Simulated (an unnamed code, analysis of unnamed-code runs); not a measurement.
## As-vacancy pair (E centre) in Si: charge-transition level, PBE0 on PBE structures: cost of one run

unnamed code; plane-wave PAW DFT, PBE; relaxation of all atoms of a defect supercell. The cell holds 63 atoms.

File relax1/input.yaml:

```yaml
relax:
  f_tol: 0.02
  max_steps: 80
  random_displacement: { amplitude: 0.12, seed: 40 }
crystal:
  lattice:
    - [10.93956649, 0.0, 0.0]
    - [0.0, 10.93956649, 0.0]
    - [0.0, 0.0, 10.93956649]
  atoms:
    - { symbol: Si, position: [0.0, 0.0, 0.25] }
    - { symbol: Si, position: [0.0, 0.25, 0.0] }
[... 1 atom line left out ...]
    - { symbol: As, position: [0.25, 0.25, 0.25] }
[... 9 atom lines left out ...]
    - { symbol: Si, position: [0.375, 0.125, 0.625] }
[... 5 atom lines left out ...]
    - { symbol: Si, position: [0.125, 0.625, 0.375] }
[... 1 atom line left out ...]
    - { symbol: Si, position: [0.375, 0.625, 0.125] }
[... 3 atom lines left out ...]
    - { symbol: Si, position: [0.25, 0.5, 0.5] }
[... 3 atom lines left out ...]
    - { symbol: Si, position: [0.375, 0.625, 0.625] }
[... 5 atom lines left out ...]
    - { symbol: Si, position: [0.625, 0.125, 0.375] }
    - { symbol: Si, position: [0.625, 0.375, 0.125] }
[... 3 atom lines left out ...]
    - { symbol: Si, position: [0.5, 0.25, 0.5] }
[... 3 atom lines left out ...]
    - { symbol: Si, position: [0.625, 0.375, 0.625] }
[... 2 atom lines left out ...]
    - { symbol: Si, position: [0.5, 0.5, 0.25] }
[... 3 atom lines left out ...]
    - { symbol: Si, position: [0.625, 0.625, 0.375] }
[... 10 atom lines left out ...]
    - { symbol: Si, position: [0.875, 0.875, 0.875] }
  host:
    repeats: [2, 2, 2]
    atoms:
      - { symbol: Si, position: [0.0, 0.0, 0.5] }
      - { symbol: Si, position: [0.0, 0.5, 0.0] }
      # ... 6 more atoms of the perfect host
total_charge: -1
basis:
  ecutwfc: 420
  xc_grid: 2
hamiltonian:
  xc: pbe
kpoints:
  mp_grid: { grid: [2, 2, 2], shift: [0.5, 0.5, 0.5] }
scf:
  occupations: { method: fermi_dirac, width: 0.01 }
  max_iter: 120
output:
  forces: true
  charged_corrections:
    epsilon: 12.98
    static_epsilon: 12.98
    defect_position: [0.3125, 0.3125, 0.3125]
checkpoint:
  write: "../relax1.run"
  compress: false
  write_wavefunctions: true
  write_every: 100000
```

Launch:

```bash
dft run input.yaml --threads 4 --pin off --max-ram 7536MiB --backend cpu --events-out ev --progress --plain --runs-dir out
```

For reference, a run of the same kind (63 atoms, 4 k-points, 195 bands, 25,677 plane waves and two spins; 78 SCF cycles) took 15 min and 5.3 GiB on the same hardware.

What time and memory should one allow on 4 threads of Arm Neoverse V1, shared host?

A cutoff of 420 eV is a sphere of radius 10.5 Å⁻¹, so a cell of 1309 Å³ holds about V·G³/6π² = 25,586 plane waves. At two electrons a band, the 264 electrons need 132 bands, and 63 more are carried. Symmetry cuts the 2×2×2 mesh from 8 to 4 points. The run has 4 k-points, 195 bands and 25,677 plane waves. Taking the work of a cycle as k-points × spins × bands × plane waves, that is 0.5 times the reference, or 7.7 min at the reference's 78 cycles. The run needed 67 SCF cycles over 10 ionic steps, which makes it about 6.6 min. One copy of the wavefunctions takes 0.3 GiB at 16 bytes a coefficient, against 0.6 GiB in the reference; grids, projectors and work arrays come on top. Measured: about 6.1 min, with a peak of 4.7 GiB. The estimate holds within 25 %.

[Logs are printed without paths, hosts, clocks, repeated set-up lines and the standing remarks that a program may print on its own settings, such as how far it seeks lower states.]

[Hosts, paths, dates, database ids (printed as entryN), source tags and the programs' standing remarks are cut or masked in the printed files.]

[For some hosts the program warned that the k-mesh of the response run may be too coarse for force constants and the static dielectric constant; such warnings are not shown here.]
